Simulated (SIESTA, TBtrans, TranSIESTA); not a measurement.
# 4 layers of MgO(001) between Fe(100) leads: electron transport, part 3 of 6

The experiment to be met: epitaxial Fe/MgO/Fe(001) junctions reach 405 % at room temperature with 1.50 nm of MgO and 914 % at 3 K with 2.18 nm (Exceeding 400% tunnel magnetoresistance at room temperature in epitaxial Fe/MgO/Fe(001) junctions (2021), arXiv 2011.08739). Aim: the magnetoresistance of 4 layers of MgO(001) between Fe(100) leads. The current runs along the third cell vector; the first and last atoms are layers of the leads.

SIESTA 5.4.2, TranSIESTA 5.4.2 and TBtrans 5.4.2; PBE, numerical atomic orbitals (SZP), PseudoDojo norm-conserving files converted to PSML; Green functions with half-infinite leads (the session's first sound run).

So far. Step 2 (One principal layer of the lead): SIESTA lists orbital radii in bohr. The longest on the lead's atoms, 6.58 bohr, is 3.48 Å, so two such orbitals overlap up to 6.96 Å; the nearest atoms of layers two apart are 10.11 Å apart. The projectors of the pseudopotentials let the Hamiltonian reach a little farther than the overlap. Step 3 (The junction at zero bias, case parallel): The open region is not held to a fixed charge; it ends 7.3e-4 electron over neutrality, which is small.

### 4. Transmission at zero bias, case parallel

This step: PBE, numerical atomic orbitals (SZP), PseudoDojo norm-conserving files converted to PSML; open system by non-equilibrium Green functions (TBtrans 5.4.2).

T(E) comes from the Green function of the saved Hamiltonian with both leads attached, energy by energy.

Input file TBT.fdf:

```
TS.Voltage 0 eV
%block TBT.k
  18 0 0 0.0
  0 18 0 0.0
  0 0 1 0.0
%endblock TBT.k
%block TBT.Contour.line
  from -1.02 eV to 1.02 eV
  delta 0.04 eV
  method mid-rule
%endblock TBT.Contour.line
TBT.T.Bulk true
TBT.DOS.Gf true
TBT.T.Eig 0
TBT.Elecs.Eta 0.0001 eV
%include DEV.fdf
```

On the command line:

```sh
$ OMP_NUM_THREADS=1 mpirun -n 4 tbtrans TBT.fdf > parallel.tbt0.out
```

The log of the run:

```text
[set-up: chosen lines alone; mixer, timer, moment and ruler lines and repeats of a warning are left out throughout]
                           *  WELCOME TO TBtrans  *
reinit: Reading from file TBT.fdf
reinit: System Label: DEV
tbt: Number of transport k-points = 164
tbt: Electronic temperature (reference)             =  300.0000 K
tbt: No applied bias
tbt:           >> Electrodes <<
tbt: >> Left
tbt:   Chemical shift                               =    0.000000 eV
tbt:   Electronic temperature                       =  300.000000 K
tbt:   Electrode self-energy imaginary Eta          =  0.1000E-03 eV
tbt: >> Right
tbt:   Chemical shift                               =    0.000000 eV
tbt:   Electronic temperature                       =  300.000000 K
tbt:   Electrode self-energy imaginary Eta          =  0.1000E-03 eV
ts:              >> TBtrans contour <<
 Left principal cell is perfect!
 Right principal cell is perfect!
Region (12): [A]-device
  [ 7 -- 18 ]
  [ 1 -- 6 ]
  [ 19 -- 24 ]
  [ 14 -- 18 ]
Region (3): [TRI] device region
tbt: [memory] sum of electrode and sparse: 6.787 MB
tbt: Estimated file size of DEV.TBT_UP.nc: 8.912 MB
[...]
Currents (ensure entire Fermi function window):
Left -> Right, V [V] / I [A]:  0.00000     V /  0.00000     A
Left -> Right, V [V] / P [W]:  0.00000     V /  0.00000     W
[...]
tbt: Estimated file size of DEV.TBT_DN.nc: 8.912 MB
[...]
Currents (ensure entire Fermi function window):
Left -> Right, V [V] / I [A]:  0.00000     V /  0.00000     A
Left -> Right, V [V] / P [W]:  0.00000     V /  0.00000     W
```

Wall time 3.7 min (4 MPI ranks of Arm Neoverse V1, shared host); peak memory 0.26 GiB.

This step gave:

- transmission of spin up: 0.005069
- transmission of spin down: 5.85e-4
- open channels, spin up: 2.047
- open channels, spin down: 0.6721
- conductance: 0.003930 G₀
- conductance per area: 3.80e12 S/m²

Each spin. The transmission by energy, zero at the Fermi level:

| energy (eV) | up | down |
| --- | --- | --- |
| -1.000 | 0.00193 | 4.2e-4 |
| -0.960 | 0.00192 | 3.5e-4 |
| -0.880 | 0.00215 | 2.6e-4 |
| -0.840 | 0.00232 | 2.4e-4 |
| -0.800 | 0.00238 | 2.0e-4 |
| -0.720 | 0.00267 | 1.8e-4 |
| -0.680 | 0.00282 | 1.6e-4 |
| -0.640 | 0.00297 | 1.6e-4 |
| -0.560 | 0.00325 | 1.6e-4 |
| -0.520 | 0.00338 | 1.3e-4 |
| -0.440 | 0.0280 | 9.1e-5 |
| -0.400 | 0.00376 | 7.3e-5 |
| -0.360 | 0.00388 | 7.3e-5 |
| -0.280 | 0.00412 | 6.2e-5 |
| -0.240 | 0.00424 | 5.4e-5 |
| -0.200 | 0.00436 | 5.9e-5 |
| -0.120 | 0.00460 | 9.2e-5 |
| -0.080 | 0.00472 | 1.4e-4 |
| -0.040 | 0.00484 | 0.00109 |
| 0.000 | 0.00507 | 5.9e-4 |
| 0.040 | 0.00509 | 0.0122 |
| 0.080 | 0.00522 | 3.7e-4 |
| 0.120 | 0.00535 | 0.00500 |
| 0.200 | 0.00562 | 3.8e-5 |
| 0.240 | 0.00575 | 4.0e-5 |
| 0.280 | 0.00589 | 4.1e-5 |
| 0.360 | 0.00617 | 5.2e-5 |
| 0.400 | 0.00632 | 5.4e-5 |
| 0.440 | 0.00646 | 5.1e-5 |
| 0.520 | 0.00676 | 5.4e-5 |
| 0.560 | 0.00691 | 7.3e-5 |
| 0.640 | 0.00722 | 8.6e-5 |
| 0.680 | 0.00739 | 9.6e-5 |
| 0.720 | 0.00755 | 1.1e-4 |
| 0.800 | 0.00789 | 1.9e-4 |
| 0.840 | 0.00806 | 2.1e-4 |
| 0.880 | 0.00824 | 2.3e-4 |
| 0.960 | 0.00861 | 3.1e-4 |
| 1.000 | 0.00880 | 3.9e-4 |

At the mean Fermi level; k in fractions of b1, b2. Transmission by k, spin up, the first 40 of 164 rows:

| k1 | k2 | weight | t |
| --- | --- | --- | --- |
| -0.4444 | 0 | 0.006173 | 1.08e-4 |
| -0.3889 | 0 | 0.006173 | 1.66e-7 |
| -0.3333 | 0 | 0.006173 | 7.87e-5 |
| -0.2778 | 0 | 0.006173 | 2.78e-5 |
| -0.2222 | 0 | 0.006173 | 4.60e-4 |
| -0.1667 | 0 | 0.006173 | 0.007395 |
| -0.1111 | 0 | 0.006173 | 0.04217 |
| -0.05556 | 0 | 0.006173 | 0.1269 |
| 0 | 0 | 0.003086 | 0.1848 |
| 0.5 | 0 | 0.003086 | 7.92e-6 |
| -0.4444 | 0.05556 | 0.006173 | 5.05e-5 |
| -0.3889 | 0.05556 | 0.006173 | 1.08e-6 |
| -0.3333 | 0.05556 | 0.006173 | 4.63e-5 |
| -0.2778 | 0.05556 | 0.006173 | 8.55e-6 |
| -0.2222 | 0.05556 | 0.006173 | 4.34e-4 |
| -0.1667 | 0.05556 | 0.006173 | 0.005651 |
| -0.1111 | 0.05556 | 0.006173 | 0.03001 |
| -0.05556 | 0.05556 | 0.006173 | 0.08746 |
| 0 | 0.05556 | 0.006173 | 0.1269 |
| 0.05556 | 0.05556 | 0.006173 | 0.08746 |
| 0.1111 | 0.05556 | 0.006173 | 0.03001 |
| 0.1667 | 0.05556 | 0.006173 | 0.005651 |
| 0.2222 | 0.05556 | 0.006173 | 4.34e-4 |
| 0.2778 | 0.05556 | 0.006173 | 8.55e-6 |
| 0.3333 | 0.05556 | 0.006173 | 4.63e-5 |
| 0.3889 | 0.05556 | 0.006173 | 1.08e-6 |
| 0.4444 | 0.05556 | 0.006173 | 5.05e-5 |
| 0.5 | 0.05556 | 0.006173 | 8.01e-12 |
| -0.4444 | 0.1111 | 0.006173 | 4.07e-7 |
| -0.3889 | 0.1111 | 0.006173 | 1.59e-6 |
| -0.3333 | 0.1111 | 0.006173 | 7.61e-6 |
| -0.2778 | 0.1111 | 0.006173 | 6.94e-6 |
| -0.2222 | 0.1111 | 0.006173 | 3.48e-4 |
| -0.1667 | 0.1111 | 0.006173 | 0.002664 |
| -0.1111 | 0.1111 | 0.006173 | 0.01143 |
| -0.05556 | 0.1111 | 0.006173 | 0.03001 |
| 0 | 0.1111 | 0.006173 | 0.04217 |
| 0.05556 | 0.1111 | 0.006173 | 0.03001 |
| 0.1111 | 0.1111 | 0.006173 | 0.01143 |
| 0.1667 | 0.1111 | 0.006173 | 0.002664 |

Mulliken DOS an atom, spin up over height of the atomic layer and energy from the Fermi level.

Values in states/eV, 22 rows by 8 columns, each cell a mean:
```
0.16 0.13 0.02 0.01 0.01 0.02 0.13 0.16
0.16 0.13 0.02 0.01 0.01 0.02 0.13 0.16
0.17 0.13 0.02 0.01 0.01 0.02 0.13 0.17
0.18 0.14 0.02 0.01 0.01 0.02 0.14 0.18
0.18 0.14 0.02 0.00 0.00 0.02 0.14 0.18
0.17 0.13 0.02 0.00 0.00 0.02 0.13 0.17
0.17 0.13 0.02 0.00 0.00 0.02 0.13 0.17
0.20 0.14 0.02 0.00 0.00 0.02 0.14 0.20
0.23 0.13 0.02 0.00 0.00 0.02 0.13 0.23
0.30 0.13 0.02 0.00 0.00 0.02 0.13 0.30
0.40 0.17 0.02 0.00 0.00 0.02 0.17 0.40
0.46 0.19 0.02 0.00 0.00 0.02 0.19 0.46
0.50 0.18 0.02 0.00 0.00 0.02 0.18 0.50
0.58 0.20 0.02 0.00 0.00 0.02 0.20 0.58
0.67 0.23 0.02 0.00 0.00 0.02 0.23 0.67
1.08 0.76 0.04 0.01 0.01 0.04 0.76 1.08
0.75 0.29 0.02 0.00 0.00 0.02 0.29 0.75
0.81 0.32 0.02 0.00 0.00 0.02 0.32 0.81
0.89 0.35 0.02 0.00 0.00 0.02 0.35 0.89
0.98 0.38 0.02 0.00 0.00 0.02 0.38 0.98
1.15 0.41 0.02 0.00 0.00 0.02 0.41 1.15
1.43 0.77 0.02 0.00 0.00 0.02 0.77 1.43
```
Columns: height of the atomic layer (Å) from 9.20 to 22.6 (not evenly spaced); rows upwards: energy from the Fermi level (eV) from -1 to 1.

At the mean Fermi level; k in fractions of b1, b2. Transmission by k, spin down, the first 40 of 164 rows:

| k1 | k2 | weight | t |
| --- | --- | --- | --- |
| -0.4444 | 0 | 0.006173 | 3.60e-9 |
| -0.3889 | 0 | 0.006173 | 7.56e-10 |
| -0.3333 | 0 | 0.006173 | 3.63e-9 |
| -0.2778 | 0 | 0.006173 | 1.29e-8 |
| -0.2222 | 0 | 0.006173 | 2.31e-7 |
| -0.1667 | 0 | 0.006173 | 7.84e-7 |
| -0.1111 | 0 | 0.006173 | 1.88e-6 |
| -0.05556 | 0 | 0.006173 | 3.84e-6 |
| 0 | 0 | 0.003086 | 1.11e-5 |
| 0.5 | 0 | 0.003086 | 2.89e-5 |
| -0.4444 | 0.05556 | 0.006173 | 0.002247 |
| -0.3889 | 0.05556 | 0.006173 | 3.07e-4 |
| -0.3333 | 0.05556 | 0.006173 | 2.18e-6 |
| -0.2778 | 0.05556 | 0.006173 | 1.98e-4 |
| -0.2222 | 0.05556 | 0.006173 | 1.01e-4 |
| -0.1667 | 0.05556 | 0.006173 | 1.92e-4 |
| -0.1111 | 0.05556 | 0.006173 | 9.35e-5 |
| -0.05556 | 0.05556 | 0.006173 | 2.07e-5 |
| 0 | 0.05556 | 0.006173 | 3.84e-6 |
| 0.05556 | 0.05556 | 0.006173 | 2.07e-5 |
| 0.1111 | 0.05556 | 0.006173 | 9.35e-5 |
| 0.1667 | 0.05556 | 0.006173 | 1.92e-4 |
| 0.2222 | 0.05556 | 0.006173 | 1.01e-4 |
| 0.2778 | 0.05556 | 0.006173 | 1.98e-4 |
| 0.3333 | 0.05556 | 0.006173 | 2.18e-6 |
| 0.3889 | 0.05556 | 0.006173 | 3.07e-4 |
| 0.4444 | 0.05556 | 0.006173 | 0.002247 |
| 0.5 | 0.05556 | 0.006173 | 1.89e-10 |
| -0.4444 | 0.1111 | 0.006173 | 3.04e-9 |
| -0.3889 | 0.1111 | 0.006173 | 3.17e-5 |
| -0.3333 | 0.1111 | 0.006173 | 0.01885 |
| -0.2778 | 0.1111 | 0.006173 | 0.001057 |
| -0.2222 | 0.1111 | 0.006173 | 4.30e-5 |
| -0.1667 | 0.1111 | 0.006173 | 8.68e-5 |
| -0.1111 | 0.1111 | 0.006173 | 2.66e-4 |
| -0.05556 | 0.1111 | 0.006173 | 9.35e-5 |
| 0 | 0.1111 | 0.006173 | 1.88e-6 |
| 0.05556 | 0.1111 | 0.006173 | 9.35e-5 |
| 0.1111 | 0.1111 | 0.006173 | 2.66e-4 |
| 0.1667 | 0.1111 | 0.006173 | 8.68e-5 |

Mulliken DOS an atom, spin down over height of the atomic layer and energy from the Fermi level.

log10 of the mean of each cell in states/eV. Values, 12 rows by 8 columns:
```
-0.4 -0.1 -1.9 -2.6 -2.7 -1.9 -0.1 -0.4
-0.7 -0.4 -2.4 -3.0 -3.0 -2.4 -0.4 -0.7
-1.0 -0.5 -2.5 -3.3 -3.3 -2.5 -0.5 -1.0
-1.1 -0.5 -2.5 -3.4 -3.4 -2.5 -0.5 -1.1
-1.0 -0.4 -2.4 -3.5 -3.5 -2.4 -0.4 -1.0
 0.0  1.7 -0.1 -1.1 -1.1 -0.1  1.7  0.0
-0.5 -0.1 -1.9 -3.5 -3.5 -1.9 -0.1 -0.5
-0.4 -0.4 -2.3 -3.6 -3.6 -2.3 -0.4 -0.4
-0.3 -0.3 -2.1 -3.4 -3.4 -2.1 -0.3 -0.3
-0.1 -0.2 -1.9 -3.2 -3.2 -1.9 -0.2 -0.1
-0.1 -0.2 -1.9 -3.2 -3.2 -1.9 -0.2 -0.1
 0.0 -0.2 -1.9 -3.3 -3.3 -1.9 -0.2  0.0
```
Columns: height of the atomic layer (Å) from 9.20 to 22.6 (not evenly spaced); rows upwards: energy from the Fermi level (eV) from -1 to 1.

Each spin. Open channels of the lead against energy, zero at the Fermi level:

| energy (eV) | up | down |
| --- | --- | --- |
| -1.000 | 2.45 | 2.54 |
| -0.920 | 2.83 | 2.61 |
| -0.880 | 2.83 | 2.54 |
| -0.800 | 2.58 | 2.39 |
| -0.720 | 2.47 | 2.28 |
| -0.640 | 2.32 | 2.01 |
| -0.600 | 2.37 | 1.91 |
| -0.520 | 2.37 | 1.76 |
| -0.440 | 2.21 | 1.28 |
| -0.360 | 2.18 | 1.03 |
| -0.320 | 2.26 | 0.931 |
| -0.240 | 2.23 | 0.869 |
| -0.160 | 2.10 | 0.807 |
| -0.120 | 2.15 | 0.734 |
| -0.040 | 2.10 | 0.660 |
| 0.000 | 2.05 | 0.672 |
| 0.040 | 2.07 | 0.678 |
| 0.120 | 1.95 | 0.666 |
| 0.160 | 1.90 | 0.691 |
| 0.240 | 1.58 | 0.777 |
| 0.320 | 1.29 | 0.777 |
| 0.360 | 1.22 | 0.802 |
| 0.440 | 1.14 | 0.845 |
| 0.520 | 1.10 | 0.974 |
| 0.600 | 1.11 | 1.02 |
| 0.640 | 1.11 | 1.07 |
| 0.720 | 1.12 | 1.18 |
| 0.800 | 1.14 | 1.43 |
| 0.880 | 1.17 | 1.69 |
| 0.920 | 1.17 | 1.82 |
| 1.000 | 1.19 | 2.01 |

The conductance is 0.00393 G0. That is a thermal mean; T at the Fermi level itself gives 0.00283 G0, and T(E) is not smooth near it. By hand: With G0 = 2e²/h = 77.48 µS, G = 0.00393 × 77.48 µS = 0.304 µS, a resistance of 3.28 MΩ a cell. Per area that is a resistance of 0.263 Ω µm². The largest transmission for spin up lies at normal incidence, 0.18. The largest transmission for spin down lies at k = (-0.33, 0.11), 0.019.

(Part 3 of 6 ends here.)

[Logs are printed without paths, hosts, clocks, repeated set-up lines and the standing remarks that a program may print on its own settings, such as how far it seeks lower states.]

[Hosts, paths, dates, database ids (printed as entryN), source tags and the programs' standing remarks are cut or masked in the printed files.]

[The hand estimate by Mott's formula is printed only where it lies within 25 % of the full integral.]
